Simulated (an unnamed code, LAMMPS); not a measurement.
**Na+ TFSI- in fluoroethylene carbonate at 400 K (228 atoms) in motion**

Wanted: a short trajectory of Na+ TFSI- in fluoroethylene carbonate at 400 K (228 atoms) with its pair distributions.

Main program and level: unnamed code; Kohn-Sham DFT, PBE+D3(BJ), PAW (set soft_2), plane waves.

Report form: the programs' logs are mostly left out.

**1. Set-up**

The cell holds 228 atoms: 3 N, 6 S, 66 O, 60 C, 36 F, 54 H and 3 Na. Its edges and angles: a = 14.355 Å, b = 14.355 Å, c = 14.355 Å, α = 90.0°, β = 90.0°, γ = 90.0°. 18 fluoroethylene carbonate, 3 Na+, 3 TFSI- placed at random, at 1.58 g/cm³; overlaps pushed apart, then 10 ps at 550 K with Joung-Cheatham ions (J. Phys. Chem. B 112, 9020 (2008)); MMFF94 bonds, angles, torsions, charges and radii (Halgren, J. Comput. Chem. 17, 490 (1996)) in harmonic and 12-6 forms; charges of ions scaled by 0.8. Snapshot after 30 ps at 400 K and fixed volume.

Limits known from the start: The network of contacts between molecules at the start is that of the classical potential that made the cell, and needn't be the one that DFT or experiment would give. The density was typed from a rule of thumb and may lie off the real one at this temperature. The Brillouin zone is sampled at Γ only, in a cell whose shortest periodic width is 14 Å.

**2. How the cell was made**

A classical potential makes the cell.

This step: classical MD, Joung-Cheatham ions (J. Phys. Chem. B 112, 9020 (2008)); MMFF94 bonds, angles, torsions, charges and radii (Halgren, J. Comput. Chem. 17, 490 (1996)) in harmonic and 12-6 forms; charges of ions scaled by 0.8 (LAMMPS 22 Jul 2025 - Update 4).

The input, in.lmp:

```
# Na+ TFSI- in fluoroethylene carbonate
units real
atom_style full
boundary p p p
bond_style harmonic
angle_style harmonic
dihedral_style opls
improper_style harmonic
special_bonds lj 0 0 0.5 coul 0 0 0.75
read_data data.lmp
neigh_modify delay 0 every 1 check yes one 4000
comm_modify cutoff 12.0
timestep 0.5
thermo_style custom step time temp pe press density
thermo_modify norm yes
# push overlapping molecules apart
pair_style soft 2.6
pair_coeff * * 0.0
variable a equal ramp(1,60)
fix ad all adapt 1 pair soft a * * v_a
velocity all create 550 637701 mom yes dist gaussian
fix lim all nve/limit 0.03
fix lan all langevin 550 550 50 637702 zero yes
thermo 1000
run 3000 post no
unfix ad
pair_style lj/cut/coul/long 9.0
pair_modify mix arithmetic tail yes
pair_coeff 1 1 0.0721 3.5530   # N
pair_coeff 2 2 0.2681 3.4180   # S
pair_coeff 3 3 0.0763 3.0960   # O
pair_coeff 4 4 0.0678 3.3680   # C
pair_coeff 5 5 0.0801 2.5590   # F
pair_coeff 6 6 0.0763 3.0430   # O
# [... 22 lines left out ...]
compute msd all msd com yes
thermo 7500
fix md all nvt temp 400 400 100
run 30000 post no
print "== T400: mean square displacement over the hold $(c_msd[4]:%.2f) A^2"
unfix md
uncompute msd
write_dump all custom T400.dump id type xs ys zs modify sort id
```

Command:

```console
$ lmp -in in.lmp -log none -nocite
```

The input also reads data.lmp (atoms, bonds and types; not printed here).

**3. Single point at the start**

The forces at the start show how far the geometry lies from a minimum of this functional.

The input, input.yaml:

```yaml
crystal:
  lattice:
    - [14.35526, 0.0, 0.0]
    - [0.0, 14.35526, 0.0]
    - [0.0, 0.0, 14.35526]
  atoms:
    - { symbol: "N", position: [0.86372, 0.67099, 0.16561] }
    - { symbol: S, position: [0.80442, 0.59456, 0.11403] }
    - { symbol: O, position: [0.83656, 0.50238, 0.13339] }
    - { symbol: O, position: [0.70614, 0.58695, 0.12283] }
    - { symbol: C, position: [0.83394, 0.61534, 0.99155] }
    - { symbol: F, position: [0.80873, 0.54102, 0.93647] }
    - { symbol: F, position: [0.80015, 0.69285, 0.95006] }
    - { symbol: F, position: [0.93112, 0.61503, 0.98096] }
    - { symbol: S, position: [0.81476, 0.76505, 0.16369] }
    - { symbol: O, position: [0.83485, 0.81756, 0.08012] }
    - { symbol: O, position: [0.71892, 0.77087, 0.1942] }
    - { symbol: C, position: [0.88027, 0.82153, 0.25231] }
    - { symbol: F, position: [0.83837, 0.90935, 0.26379] }
    - { symbol: F, position: [0.87698, 0.77093, 0.33291] }
    - { symbol: F, position: [0.9717, 0.83249, 0.22986] }
    - { symbol: "N", position: [0.84925, 0.87013, 0.89229] }
    - { symbol: S, position: [0.76989, 0.89923, 0.82135] }
    - { symbol: O, position: [0.67365, 0.87397, 0.84444] }
    - { symbol: O, position: [0.77753, 0.98991, 0.77544] }
    - { symbol: C, position: [0.79673, 0.81864, 0.72773] }
    - { symbol: F, position: [0.83736, 0.85697, 0.65217] }
    - { symbol: F, position: [0.84258, 0.74496, 0.759] }
    - { symbol: F, position: [0.71586, 0.77972, 0.68901] }
    - { symbol: S, position: [0.94885, 0.91007, 0.86516] }
    - { symbol: O, position: [0.0233, 0.85987, 0.9104] }
    - { symbol: O, position: [0.96659, 0.93017, 0.76854] }
    - { symbol: C, position: [0.95039, 0.026, 0.92251] }
    - { symbol: F, position: [0.02192, 0.08369, 0.88841] }
    - { symbol: F, position: [0.86952, 0.0649, 0.89035] }
    - { symbol: F, position: [0.94457, 0.03459, 0.01601] }
    - { symbol: "N", position: [0.3716, 0.60556, 0.99116] }
    - { symbol: S, position: [0.42926, 0.52453, 0.04113] }
    [... 190 atom lines left out ...]
    - { symbol: H, position: [0.57674, 0.26908, 0.19491] }
    - { symbol: H, position: [0.59319, 0.42902, 0.1789] }
    - { symbol: H, position: [0.70674, 0.409, 0.21188] }
    - { symbol: Na, position: [0.61068, 0.01315, 0.76819] }
    - { symbol: Na, position: [0.14887, 0.90173, 0.81078] }
    - { symbol: Na, position: [0.58223, 0.68462, 0.16201] }
kpoints:
  mp_grid: { grid: [1, 1, 1] }
hamiltonian:
  xc: pbe
  dispersion: d3bj
scf:
  occupations: { method: fermi_dirac, width: 0.025 }
output:
  forces: true
```

Command:

```console
$ dft run input.yaml --threads 4 --pin off --max-ram 8192MiB --backend cpu --events-out ev --progress --plain --runs-dir out
```

Elapsed: 61 s, on 4 threads of Arm Neoverse V2, shared host; peak memory 5.1 GiB; 4 min of CPU time.

Numbers from this run:

```yaml
free_energy: -93426.1283 eV
free_energy_per_atom: -409.7637 eV/atom
scf_cycles: 11
r_m_s_force_component: 1.297 eV/Å
longest_force: 6.651 eV/Å
fermi_energy: 2.167 eV
```

The r.m.s. force component of 1.3 eV/Å sets the starting point.

Length of the force by element:

| element | coordination | atoms | mean length of the force (eV/Å) | spread | least | most |
| --- | --- | --- | --- | --- | --- | --- |
| C | all | 60 | 2.74 | 1.32 | 0.741 | 6.65 |
| F | all | 36 | 1.40 | 0.655 | 0.178 | 3.79 |
| H | all | 54 | 1.20 | 0.559 | 0.315 | 2.72 |
| N | all | 3 | 2.49 | 1.43 | 0.714 | 4.23 |
| Na | all | 3 | 0.578 | 0.164 | 0.373 | 0.774 |
| O | all | 66 | 1.91 | 1.02 | 0.39 | 4.59 |
| S | all | 6 | 3.17 | 1.65 | 1.76 | 6.52 |

**4. Dynamics started at 400 K**

A Langevin thermostat couples each atom to a heat bath, at the price of damped dynamics. The time step is 0.5 fs, short enough for the stretching of bonds to hydrogen.

Changes to input.yaml since step 3:

```diff
@@ -16 +16,8 @@
   forces: true
+md:
+  timestep: 0.5
+  n_steps: 49
+  ensemble: nvt_langevin
+  temperature: 400
+  initial_velocities: maxwell_boltzmann
+  seed: 5911
```

Run time: 33 min. Hardware: 4 threads; peak memory 5.5 GiB.

The program notes that it switched symmetry off.

Rows from the run:

| time (fs) | T (K) | potential (meV/atom) |
| --- | --- | --- |
| 0.0 | 398 | 0.0 |
| 1.5 | 411 | -2.5 |
| 3.5 | 470 | -11.6 |
| 5.0 | 504 | -16.3 |
| 6.5 | 521 | -17.8 |
| 8.0 | 529 | -18.8 |
| 10.0 | 527 | -19.3 |
| 11.5 | 515 | -18.6 |
| 13.0 | 506 | -18.5 |
| 14.5 | 504 | -17.3 |
| 16.5 | 469 | -13.5 |
| 18.0 | 436 | -11.3 |
| 19.5 | 435 | -10.4 |
| 21.0 | 437 | -11.1 |
| 23.0 | 444 | -14.7 |
| 24.5 | 482 | -19.7 |

Mean square displacement from the first frame to the last: N 0.018 Å², S 0.014 Å², O 0.026 Å², C 0.020 Å², F 0.033 Å², H 0.067 Å², Na 0.011 Å².

Mean square displacement against time lag:

| time lag (fs) | C (Å²) | F (Å²) | H (Å²) | N (Å²) | Na (Å²) | O (Å²) | S (Å²) |
| --- | --- | --- | --- | --- | --- | --- | --- |
| 0.50 | 2.4e-5 | 1.8e-5 | 2.7e-4 | 2.2e-5 | 5.9e-6 | 1.9e-5 | 9.5e-6 |
| 1.00 | 9.6e-5 | 7.3e-5 | 0.00109 | 8.8e-5 | 2.3e-5 | 7.7e-5 | 3.8e-5 |
| 1.50 | 2.1e-4 | 1.6e-4 | 0.00241 | 2.0e-4 | 5.2e-5 | 1.7e-4 | 8.6e-5 |
| 2.00 | 3.8e-4 | 2.9e-4 | 0.00421 | 3.5e-4 | 9.2e-5 | 3.1e-4 | 1.5e-4 |
| 2.50 | 5.9e-4 | 4.5e-4 | 0.00644 | 5.4e-4 | 1.4e-4 | 4.8e-4 | 2.4e-4 |
| 3.00 | 8.4e-4 | 6.5e-4 | 0.00904 | 7.7e-4 | 2.1e-4 | 6.9e-4 | 3.5e-4 |
| 3.50 | 0.00113 | 8.9e-4 | 0.0119 | 0.00104 | 2.8e-4 | 9.3e-4 | 4.7e-4 |
| 4.00 | 0.00146 | 0.00115 | 0.0151 | 0.00134 | 3.6e-4 | 0.00122 | 6.2e-4 |
| 4.50 | 0.00182 | 0.00145 | 0.0184 | 0.00168 | 4.6e-4 | 0.00154 | 7.8e-4 |
| 5.00 | 0.00222 | 0.00179 | 0.0218 | 0.00204 | 5.6e-4 | 0.00189 | 9.6e-4 |
| 5.50 | 0.00264 | 0.00216 | 0.0253 | 0.00242 | 6.7e-4 | 0.00228 | 0.00116 |
| 6.00 | 0.00309 | 0.00255 | 0.0288 | 0.00283 | 8.0e-4 | 0.00270 | 0.00138 |
| 6.50 | 0.00356 | 0.00298 | 0.0323 | 0.00326 | 9.3e-4 | 0.00315 | 0.00162 |
| 7.00 | 0.00405 | 0.00344 | 0.0358 | 0.00370 | 0.00107 | 0.00363 | 0.00187 |
| 7.50 | 0.00456 | 0.00393 | 0.0392 | 0.00415 | 0.00123 | 0.00414 | 0.00214 |
| 8.00 | 0.00508 | 0.00444 | 0.0425 | 0.00462 | 0.00139 | 0.00468 | 0.00243 |
| 8.50 | 0.00561 | 0.00499 | 0.0458 | 0.00509 | 0.00157 | 0.00524 | 0.00273 |
| 9.00 | 0.00615 | 0.00556 | 0.0490 | 0.00556 | 0.00175 | 0.00583 | 0.00305 |
| 9.50 | 0.00670 | 0.00615 | 0.0522 | 0.00604 | 0.00194 | 0.00644 | 0.00338 |
| 10.00 | 0.00725 | 0.00677 | 0.0553 | 0.00651 | 0.00214 | 0.00706 | 0.00372 |
| 10.50 | 0.00781 | 0.00741 | 0.0584 | 0.00698 | 0.00235 | 0.00771 | 0.00408 |
| 11.00 | 0.00837 | 0.00808 | 0.0614 | 0.00745 | 0.00257 | 0.00837 | 0.00445 |
| 11.50 | 0.00893 | 0.00877 | 0.0643 | 0.00792 | 0.00280 | 0.00904 | 0.00482 |
| 12.00 | 0.00949 | 0.00948 | 0.0671 | 0.00838 | 0.00303 | 0.00973 | 0.00521 |
| 12.50 | 0.0100 | 0.0102 | 0.0697 | 0.00884 | 0.00328 | 0.0104 | 0.00560 |

The drift taken off is the plain mean over atoms, not the centre of mass, so with hydrogen in the cell the heavy atoms' values at short lags are too large.

Over the second half of 24 fs the temperature averages 463 K, falling from about 503 to 456 K (means over the first and last quarter of that half). From first frame to last H has the largest mean square displacement, 0.067 Å² at the end; the farthest move is 0.50 Å. The mean temperature of 463 K lies well off the 400 K of the input, so the thermostat hasn't yet brought the run to equilibrium. The run spans 0.02 ps, too short for its means to be equilibrium values.

**5. Distances and neighbours late in the run**

The g(r) is a mean over the second half.

Density 1.58 g/cm³, 12.97 Å³ an atom.

Mean of 14 frames. Pair distribution functions g(r), in bins of 0.2 Å:

| r (Å) | total | O-O | O-C | O-H | O-F | O-S | O-N |
| --- | --- | --- | --- | --- | --- | --- | --- |
| 1.00 | 1.18 | 0.00 | 0.00 | 0.00 | 0.00 | 0.00 | 0.00 |
| 1.20 | 1.52 | 0.00 | 3.91 | 0.00 | 0.00 | 0.00 | 0.00 |
| 1.40 | 2.46 | 0.00 | 9.15 | 0.00 | 0.00 | 15.35 | 0.00 |
| 1.60 | 0.65 | 0.00 | 1.39 | 0.00 | 0.00 | 1.19 | 0.00 |
| 1.80 | 0.26 | 0.00 | 0.00 | 0.03 | 0.00 | 0.00 | 0.00 |
| 2.00 | 0.61 | 0.00 | 0.00 | 2.51 | 0.00 | 0.00 | 0.00 |
| 2.20 | 1.71 | 4.16 | 0.89 | 1.80 | 0.96 | 0.00 | 0.00 |
| 2.40 | 1.03 | 1.72 | 1.11 | 0.53 | 0.83 | 0.00 | 2.37 |
| 2.60 | 0.76 | 0.50 | 0.38 | 0.89 | 0.48 | 0.00 | 7.57 |
| 2.80 | 0.83 | 0.54 | 0.25 | 1.29 | 1.60 | 0.00 | 2.60 |
| 3.00 | 0.85 | 0.57 | 0.47 | 0.99 | 1.99 | 1.27 | 0.44 |
| 3.20 | 0.89 | 0.57 | 0.55 | 1.50 | 0.93 | 0.79 | 0.00 |
| 3.40 | 0.87 | 0.72 | 1.34 | 0.99 | 0.79 | 0.37 | 0.00 |
| 3.60 | 0.81 | 0.85 | 0.99 | 0.88 | 1.03 | 0.99 | 0.47 |
| 3.80 | 0.84 | 0.86 | 0.75 | 1.00 | 1.21 | 0.41 | 0.40 |
| 4.00 | 0.88 | 0.57 | 0.99 | 0.87 | 0.97 | 1.41 | 0.36 |
| 4.20 | 0.86 | 0.58 | 0.84 | 1.22 | 0.94 | 1.21 | 0.33 |
| 4.40 | 1.02 | 0.91 | 0.90 | 1.10 | 1.24 | 0.91 | 0.23 |
| 4.60 | 1.02 | 1.44 | 1.09 | 0.90 | 0.89 | 0.48 | 0.35 |
| 4.80 | 1.05 | 1.11 | 1.00 | 0.96 | 1.02 | 0.45 | 0.52 |
| 5.00 | 1.17 | 1.07 | 1.22 | 1.14 | 1.19 | 1.58 | 1.29 |
| 5.20 | 1.12 | 1.00 | 1.08 | 1.01 | 1.05 | 1.29 | 1.49 |
| 5.40 | 1.08 | 0.95 | 1.14 | 1.00 | 1.27 | 0.87 | 1.36 |
| 5.60 | 1.06 | 1.14 | 1.13 | 0.95 | 0.82 | 1.26 | 1.58 |
| 5.80 | 1.06 | 1.14 | 1.14 | 0.93 | 0.89 | 1.34 | 0.51 |
| 6.00 | 1.06 | 1.15 | 1.13 | 0.95 | 0.95 | 0.80 | 1.52 |
| 6.20 | 1.02 | 1.07 | 0.99 | 0.94 | 1.09 | 0.98 | 1.33 |
| 6.40 | 1.02 | 1.05 | 1.03 | 0.94 | 0.92 | 1.05 | 0.91 |

(Part 1 of 2 ends here.)

[Logs are printed without paths, hosts, clocks, repeated set-up lines and the standing remarks that a program may print on its own settings, such as how far it seeks lower states.]

[Hosts, paths, dates, database ids (printed as entryN), source tags and the programs' standing remarks are cut or masked in the printed files.]

[The MMFF94 radii named for the starting cell were scaled by 0.96; in molecules described by MMFF94, hydrogen bound to N, O or S took a small fixed 12-6 site in their place.]
